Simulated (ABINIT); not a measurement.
**SnS2 (Berndtite-2T): a self-consistent loop beyond G0W0, cycle by cycle**

Wanted: G0W0 and self-consistent gaps of SnS2 (Berndtite-2T), with the cost of the cycles.

Calculated with ABINIT 10.8.3; PBEsol and many-body steps on it, plane waves.

Report form: the programs' logs are mostly left out.

The database entry behind the starting cell differs from later determinations by our own check (c about 0.5 % short), so it need not match the best structure at ambient conditions.

### Step 1. Set-up

Symmetry: P-3m1, No. 164, trigonal system. Conventional cell: a = 3.639 Å, b = 3.639 Å, c = 5.868 Å, α = 90.00°, β = 90.00°, γ = 120.00°. Nearest to Sn lie 6 S at 2.56 Å. Nearest to S lie 3 Sn at 2.56 Å. Farther neighbours and most contacts between anions are not listed.

The cell and positions come from the Crystallography Open Database and are kept as given unless a step says otherwise.

### Step 2. Empty states on the mesh, 3×3×2 mesh, 242 bands

This step: ABINIT 10.8.3; DFT, PBEsol, plane waves, norm-conserving pseudopotentials.

The sums over transitions need many empty states on a uniform mesh; this step solves for them.

File run.abi:

```
acell 3*1.0 Angstrom
rprim 
  3.639000000016 -0.000000000004 0.000000000000
  -1.819500000005 3.151466444388 0.000000000000
  0.000000000000 0.000000000000 5.868000000000
ntypat 2
znucl 50 16
natom 3
typat 1 2 2
xred 
  0.000000000000 0.000000000000 0.000000000000
  0.333333333333 0.666666666667 0.250000000000
  0.666666666667 0.333333333333 0.750000000000
pp_dirpath "pseudos"
pseudos "Sn.upf, S.upf"
ecut 38
ngkpt 3 3 2
nshiftk 1
shiftk 0 0 0
kptopt 1
chksymbreak 0
iscf -2
irdden 1
istwfk *1
nband 242
nbdbuf 22
tolwfr 1e-09
nstep 60
prtvol 0
indata_prefix "in"
outdata_prefix "out"
tmpdata_prefix "tmp"
```

Launch:

```
$ OMP_NUM_THREADS=1 mpirun -n 4 abinit run.abi > log
```

Wall time 2 min (4 MPI ranks of Arm Neoverse V1, shared host); peak memory 0.43 GiB.

This step gave:

```
gap                                                           : 1.819 eV
k of the valence top                                          : 0, 0, 0
k of the conduction bottom                                    : 0.3333, 0, 0.5
least direct gap                                              : 1.859 eV
k points computed                                             : 6
lowest point of the top converged band, above the valence top : 110.1868 eV
```

On this mesh the gap is 1.819 eV.

The density comes from a self-consistent run that is not shown.

### Step 3. Screening, 3×3×2 mesh, 220 bands, screening to 179.6 eV

The RPA dielectric matrix is built and inverted for each q.

This step: RPA screening on PBEsol, plane waves, norm-conserving pseudopotentials.

run.abi: that of step 2 with these lines changed.

```diff
@@ -21,10 +21,11 @@
 chksymbreak 0
-iscf -2
-irdden 1
 istwfk *1
-nband 242
-nbdbuf 22
-tolwfr 1e-09
-nstep 60
-prtvol 0
+occopt 1
+irdwfk 1
+optdriver 3
+nband 220
+ecuteps 6.6
+inclvkb 2
+awtr 1
+symchi 1
 indata_prefix "in"
```

Elapsed: 53 s, on 4 MPI ranks; peak memory 1.1 GiB.

Numbers from this step:

- ε∞ with local fields, on this mesh, along the program's q direction: 11.89
- the same without local fields: 13.78
- plasma frequency: 26.39 eV
- plane waves in the screening matrix: 373

Local fields lower ε∞ by 14 %. On a Γ-centred mesh this coarse the value itself is usually too large, while a short band sum pulls it down.

### Step 4. G0W0

The self-energy is evaluated for the states that the input lists, and the levels follow from it, in one-shot runs by the linearised quasiparticle equation.

This step: G0W0 on PBEsol, plane waves, norm-conserving pseudopotentials.

run.abi: that of step 3 with these lines changed.

```diff
@@ -24,8 +24,19 @@
 irdwfk 1
-optdriver 3
+optdriver 4
 nband 220
+gwcalctyp 0
+ecutsigx 38
+symsigma 1
+nkptgw 3
+kptgw 
+  0.0000000000 0.0000000000 0.0000000000
+  0.3333333333 0.0000000000 0.5000000000
+  0.0000000000 0.0000000000 0.5000000000
+bdgw 
+  15 19
+  16 19
+  16 19
 ecuteps 6.6
-inclvkb 2
-awtr 1
-symchi 1
+irdscr 1
+ppmodel 1
 indata_prefix "in"
```

Run time: 40 s. Hardware: 4 MPI ranks; peak memory 1.1 GiB.

This step gave:

* G0W0 gap on the points computed: 2.821 eV
* starting gap on the mesh: 1.819 eV
* k of the valence top: 0, 0, 0
* k of the conduction bottom: 0.3333, 0, 0.5
* Z at the valence top: 0.771
* Z at the conduction bottom: 0.794
* least direct G0W0 gap on the computed points: 2.892 eV

The gap on the mesh goes from 1.82 eV to 2.82 eV, a correction of +1.00 eV.

### Step 5. evGW0, cycle 1

This step: evGW0 on PBEsol, plane waves, norm-conserving pseudopotentials.

run.abi: that of step 4 with these lines changed.

```diff
@@ -26,14 +26,20 @@
 nband 220
-gwcalctyp 0
+gwcalctyp 10
 ecutsigx 38
 symsigma 1
-nkptgw 3
+nkptgw 6
 kptgw 
   0.0000000000 0.0000000000 0.0000000000
+  0.3333333333 0.0000000000 0.0000000000
+  0.3333333333 0.3333333333 0.0000000000
+  0.0000000000 0.0000000000 0.5000000000
   0.3333333333 0.0000000000 0.5000000000
-  0.0000000000 0.0000000000 0.5000000000
+  0.3333333333 0.3333333333 0.5000000000
 bdgw 
-  15 19
-  16 19
-  16 19
+  12 21
+  12 21
+  12 21
+  12 21
+  12 21
+  12 21
 ecuteps 6.6
```

Elapsed: 3.2 min, on 4 MPI ranks; peak memory 1.3 GiB; 13 min of CPU time.

This step gave:

| Property | Result |
| --- | --- |
| quasiparticle gap on the mesh | 3.107 eV |
| gap of the density functional on the mesh | 1.819 eV |
| k of the valence top | 0, 0, 0 |
| k of the conduction bottom | 0.3333, 0, 0.5 |
| Z at the valence top | 0.771 |
| Z at the conduction bottom | 0.794 |
| least direct quasiparticle gap on the computed points | 3.184 eV |

Against G0W0 in ABINIT (3×3×2 mesh, 220 bands, screening to 179.6 eV, Godby-Needs plasmon pole), the gap moves by +0.286 eV. This first cycle still uses the starting levels; it takes the full correction, at all points of the mesh, and its linearised value is 2.821 eV.

### Step 6. evGW0, cycle 2

The corrected levels of the last cycle go back in.

run.abi: that of step 5 with these lines changed.

```diff
@@ -47,2 +47,3 @@
 ppmodel 1
+irdqps 1
 indata_prefix "in"
```

Wall time 3.2 min (4 MPI ranks); peak memory 1.3 GiB.

This step gave:

```
quasiparticle gap on the mesh                         : 2.925 eV
gap of the density functional on the mesh             : 1.819 eV
k of the valence top                                  : 0, 0, 0
k of the conduction bottom                            : 0.3333, 0, 0.5
least direct quasiparticle gap on the computed points : 3.005 eV
```

Against the cycle before, the gap moves by −0.182 eV.

### Step 7. evGW0, cycle 3

run.abi is that of step 6.

Elapsed: 3.2 min, on 4 MPI ranks; peak memory 1.3 GiB; 13 min of CPU time.

This step gave:

* quasiparticle gap on the mesh: 2.951 eV
* gap of the density functional on the mesh: 1.819 eV
* k of the valence top: 0, 0, 0
* k of the conduction bottom: 0.3333, 0, 0.5
* least direct quasiparticle gap on the computed points: 3.029 eV

Against the cycle before, the gap moves by +0.026 eV.

### Step 8. evGW0, cycle 4

run.abi is that of step 7.

It took 3.2 min on 4 MPI ranks; peak memory 1.3 GiB; 13 min of CPU time.

This step gave:

* quasiparticle gap on the mesh: 2.947 eV
* gap of the density functional on the mesh: 1.819 eV
* k of the valence top: 0, 0, 0
* k of the conduction bottom: 0.3333, 0, 0.5
* least direct quasiparticle gap on the computed points: 3.026 eV

Against the cycle before, the gap moves by −0.004 eV.

### Step 9. Screening, 3×3×2 mesh, 220 bands, screening to 179.6 eV

This step: RPA screening on PBEsol, plane waves, norm-conserving pseudopotentials.

File run.abi:

```
acell 3*1.0 Angstrom
rprim 
  3.639000000016 -0.000000000004 0.000000000000
  -1.819500000005 3.151466444388 0.000000000000
  0.000000000000 0.000000000000 5.868000000000
ntypat 2
znucl 50 16
natom 3
typat 1 2 2
xred 
  0.000000000000 0.000000000000 0.000000000000
  0.333333333333 0.666666666667 0.250000000000
  0.666666666667 0.333333333333 0.750000000000
pp_dirpath "pseudos"
pseudos "Sn.upf, S.upf"
ecut 38
ngkpt 3 3 2
nshiftk 1
shiftk 0 0 0
kptopt 1
chksymbreak 0
istwfk *1
occopt 1
irdwfk 1
optdriver 3
nband 220
ecuteps 6.6
inclvkb 2
awtr 1
symchi 1
gwcalctyp 10
mbpt_sciss 1.140 eV
nqptdm 1
qptdm 
  0 0 0
indata_prefix "in"
outdata_prefix "out"
tmpdata_prefix "tmp"
```

The job ended after 18 s (4 MPI ranks; peak memory 1.1 GiB; 73 s of CPU time).

Numbers from this step:

- ε∞ with local fields, on this mesh, along the program's q direction: 9.54
- the same without local fields: 10.90
- plasma frequency: 26.39 eV
- plane waves in the screening matrix: 373

This screening uses the functional's bands under a rigid shift, the mean opening of the cycle before.

### Step 10. Screening, 3×3×2 mesh, 220 bands, screening to 179.6 eV

This step: RPA screening on PBEsol from quasiparticle energies, plane waves, norm-conserving pseudopotentials.

run.abi: that of step 9 with these lines changed.

```diff
@@ -30,7 +30,11 @@
 symchi 1
+irdqps 1
 gwcalctyp 10
-mbpt_sciss 1.140 eV
-nqptdm 1
+nqptdm 5
 qptdm 
-  0 0 0
+  0.3333333333 0.0000000000 0.0000000000
+  0.3333333333 0.3333333333 0.0000000000
+  0.0000000000 0.0000000000 0.5000000000
+  0.3333333333 0.0000000000 0.5000000000
+  0.3333333333 0.3333333333 0.5000000000
 indata_prefix "in"
```

File mrgscr.stdin:

```
2
merged
q0_SCR
out_SCR
1
```

Launch:

```
$ OMP_NUM_THREADS=1 mpirun -n 4 abinit run.abi > log; mrgscr < mrgscr.stdin
```

Elapsed: 38 s, on 4 MPI ranks; peak memory 1.1 GiB; 2.5 min of CPU time.

This step gave:

```yaml
plasma_frequency: 26.39 eV
plane_waves_in_the_screening_matrix: 373
```

This screening reads the quasiparticle levels of the cycle before.

### Step 11. evGW, cycle 1

This step: evGW on PBEsol, plane waves, norm-conserving pseudopotentials.

run.abi: that of step 10 with these lines changed.

```diff
@@ -24,12 +24,10 @@
 irdwfk 1
-optdriver 3
+optdriver 4
 nband 220
-ecuteps 6.6
-inclvkb 2
-awtr 1
-symchi 1
-irdqps 1
 gwcalctyp 10
-nqptdm 5
-qptdm 
+ecutsigx 38
+symsigma 1
+nkptgw 6
+kptgw 
+  0.0000000000 0.0000000000 0.0000000000
   0.3333333333 0.0000000000 0.0000000000
@@ -39,2 +37,13 @@
   0.3333333333 0.3333333333 0.5000000000
+bdgw 
+  12 21
+  12 21
+  12 21
+  12 21
+  12 21
+  12 21
+ecuteps 6.6
+irdscr 1
+ppmodel 1
+irdqps 1
 indata_prefix "in"
```

Launch:

```
$ OMP_NUM_THREADS=1 mpirun -n 4 abinit run.abi > log
```

Run time: 3.2 min. Hardware: 4 MPI ranks; peak memory 1.3 GiB.

This step gave:

| Property | Result |
| --- | --- |
| quasiparticle gap on the mesh | 3.110 eV |
| gap of the density functional on the mesh | 1.819 eV |
| k of the valence top | 0, 0, 0 |
| k of the conduction bottom | 0.3333, 0, 0.5 |
| least direct quasiparticle gap on the computed points | 3.193 eV |

Against G0W0 in ABINIT (3×3×2 mesh, 220 bands, screening to 179.6 eV, Godby-Needs plasmon pole), the gap moves by +0.289 eV.

### Step 12. Screening, 3×3×2 mesh, 220 bands, screening to 179.6 eV

This step: RPA screening on PBEsol, plane waves, norm-conserving pseudopotentials.

File run.abi:

```
acell 3*1.0 Angstrom
rprim 
  3.639000000016 -0.000000000004 0.000000000000
  -1.819500000005 3.151466444388 0.000000000000
  0.000000000000 0.000000000000 5.868000000000
ntypat 2
znucl 50 16
natom 3
typat 1 2 2
xred 
  0.000000000000 0.000000000000 0.000000000000
  0.333333333333 0.666666666667 0.250000000000
  0.666666666667 0.333333333333 0.750000000000
pp_dirpath "pseudos"
pseudos "Sn.upf, S.upf"
ecut 38
ngkpt 3 3 2
nshiftk 1
shiftk 0 0 0
kptopt 1
chksymbreak 0
istwfk *1
occopt 1
irdwfk 1
optdriver 3
nband 220
ecuteps 6.6
inclvkb 2
awtr 1
symchi 1
gwcalctyp 10
mbpt_sciss 1.310 eV
nqptdm 1
qptdm 
  0 0 0
indata_prefix "in"
outdata_prefix "out"
tmpdata_prefix "tmp"
```

It took 18 s on 4 MPI ranks; peak memory 1.1 GiB; 74 s of CPU time.

Numbers from this step:

| Quantity | Value |
| --- | --- |
| ε∞ with local fields, on this mesh, along the program's q direction | 9.285 |
| the same without local fields | 10.59 |
| plasma frequency | 26.39 eV |
| plane waves in the screening matrix | 373 |

This screening uses the functional's bands under a rigid shift, the mean opening of the cycle before.

### Step 13. Screening, 3×3×2 mesh, 220 bands, screening to 179.6 eV

This step: RPA screening on PBEsol from quasiparticle energies, plane waves, norm-conserving pseudopotentials.

run.abi: that of step 12 with these lines changed.

```diff
@@ -30,7 +30,11 @@
 symchi 1
+irdqps 1
 gwcalctyp 10
-mbpt_sciss 1.310 eV
-nqptdm 1
+nqptdm 5
 qptdm 
-  0 0 0
+  0.3333333333 0.0000000000 0.0000000000
+  0.3333333333 0.3333333333 0.0000000000
+  0.0000000000 0.0000000000 0.5000000000
+  0.3333333333 0.0000000000 0.5000000000
+  0.3333333333 0.3333333333 0.5000000000
 indata_prefix "in"
```

mrgscr.stdin is that of step 10.

Launch:

```
$ OMP_NUM_THREADS=1 mpirun -n 4 abinit run.abi > log; mrgscr < mrgscr.stdin
```

The job ended after 37 s (4 MPI ranks; peak memory 1.1 GiB; 2.4 min of CPU time).

Numbers from this step:

* plasma frequency: 26.39 eV
* plane waves in the screening matrix: 373

This screening reads the quasiparticle levels of the cycle before.

### Step 14. evGW, cycle 2

This step: evGW on PBEsol, plane waves, norm-conserving pseudopotentials.

run.abi: that of step 13 with these lines changed.

```diff
@@ -24,12 +24,10 @@
 irdwfk 1
-optdriver 3
+optdriver 4
 nband 220
-ecuteps 6.6
-inclvkb 2
-awtr 1
-symchi 1
-irdqps 1
 gwcalctyp 10
-nqptdm 5
-qptdm 
+ecutsigx 38
+symsigma 1
+nkptgw 6
+kptgw 
+  0.0000000000 0.0000000000 0.0000000000
   0.3333333333 0.0000000000 0.0000000000
@@ -39,2 +37,13 @@
   0.3333333333 0.3333333333 0.5000000000
+bdgw 
+  12 21
+  12 21
+  12 21
+  12 21
+  12 21
+  12 21
+ecuteps 6.6
+irdscr 1
+ppmodel 1
+irdqps 1
 indata_prefix "in"
```

Launch:

```
$ OMP_NUM_THREADS=1 mpirun -n 4 abinit run.abi > log
```

Run time: 3.2 min. Hardware: 4 MPI ranks; peak memory 1.3 GiB.

This step gave:

| Property | Result |
| --- | --- |
| quasiparticle gap on the mesh | 3.114 eV |
| gap of the density functional on the mesh | 1.819 eV |
| k of the valence top | 0, 0, 0 |
| k of the conduction bottom | 0.3333, 0, 0.5 |
| least direct quasiparticle gap on the computed points | 3.2 eV |

Against the cycle before, the gap moves by +0.004 eV.

### Step 15. Side by side

Times are wall times on 4 MPI ranks of Arm Neoverse V1, shared host, good to a factor of about two. A run's time includes the screening step that it read.

```
           run   mesh  bands  screening cutoff (eV)  DFT gap (eV)  gap on the mesh (eV)  direct (eV)  ε∞ used     time
          G0W0  3×3×2    220                  179.6         1.819                 2.821        2.892    11.89     93 s
evGW0, cycle 1  3×3×2    220                  179.6         1.819                 3.107        3.184    11.89  4.1 min
evGW0, cycle 2  3×3×2    220                  179.6         1.819                 2.925        3.005    11.89  4.1 min
evGW0, cycle 3  3×3×2    220                  179.6         1.819                 2.951        3.029    11.89  4.1 min
evGW0, cycle 4  3×3×2    220                  179.6         1.819                 2.947        3.026    11.89  4.1 min
 evGW, cycle 1  3×3×2    220                  179.6         1.819                 3.110        3.193     9.54  4.2 min
 evGW, cycle 2  3×3×2    220                  179.6         1.819                 3.114        3.200     9.29  4.2 min
```

### Step 16. Summary of results

| Quantity | Value |
| --- | --- |
| G0W0 | 2.821 eV |
| evGW0, cycle 1 | 3.107 eV |
| evGW0, cycle 2 | 2.925 eV |
| evGW0, cycle 3 | 2.951 eV |
| evGW0, cycle 4 | 2.947 eV |
| evGW, cycle 1 | 3.110 eV |
| evGW, cycle 2 | 3.114 eV |
| known limits | not at the basis limit; no spin-orbit coupling; coarse k mesh |

**Reading.** Only the bands that the input lists are updated; the others, empty or deep, keep the functional's energies or take a rigid shift. The evGW loop starts from the last levels of evGW0, so its cycles and time come on top of those. evGW0 ends at 2.95 eV, +0.13 eV from G0W0, after 4 cycles that took 13 min beside the first screening; the last moved the gap by 0.004 eV. evGW ends at 3.11 eV, +0.29 eV from G0W0, after 2 cycles that took 8.3 min beside the first screening; the last moved the gap by 0.004 eV. The first cycle of evGW0 takes the full correction, without the factor Z, so it overshoots the one-shot value. Bands and cutoff are finite, so the gap is not at the basis limit. The miss can reach some tenths of an eV and take either sign; the mesh is an error of its own. A denser mesh or path gives a starting gap of 1.32 eV: the GW mesh misses a band edge, so its gaps are not the fundamental one. The 3×3×2 mesh is coarse for this cell, which bears on the long-range parts of exchange and screening. In the updated screening the q = 0 part is built from Kohn-Sham bands under a rigid shift, the other q from the quasiparticle levels. The many-body steps are scalar-relativistic: spin-orbit coupling is not in them.

[Paths, hosts, dates, memory and timing lines, banners, echoed tables and standing remarks are left out of the program output.]

[Logs are printed without paths, hosts, clocks, repeated set-up lines and the standing remarks that a program may print on its own settings, such as how far it seeks lower states.]

[Runs of the session that timed out or met a known fault of the program may be left out.]

[Hosts, paths, dates, database ids (printed as entryN), source tags and the programs' standing remarks are cut or masked in the printed files.]

[G0W0 gaps are taken among the corrected bands and points alone; a level outside them can change the order at an edge.]

[Where the unnamed code stands beside ABINIT at settings called matched, ABINIT's density can come from a denser mesh and the files from another edition; pairs whose starting gaps differed by over 0.03 eV were left out, so agreement reads better than it is.]
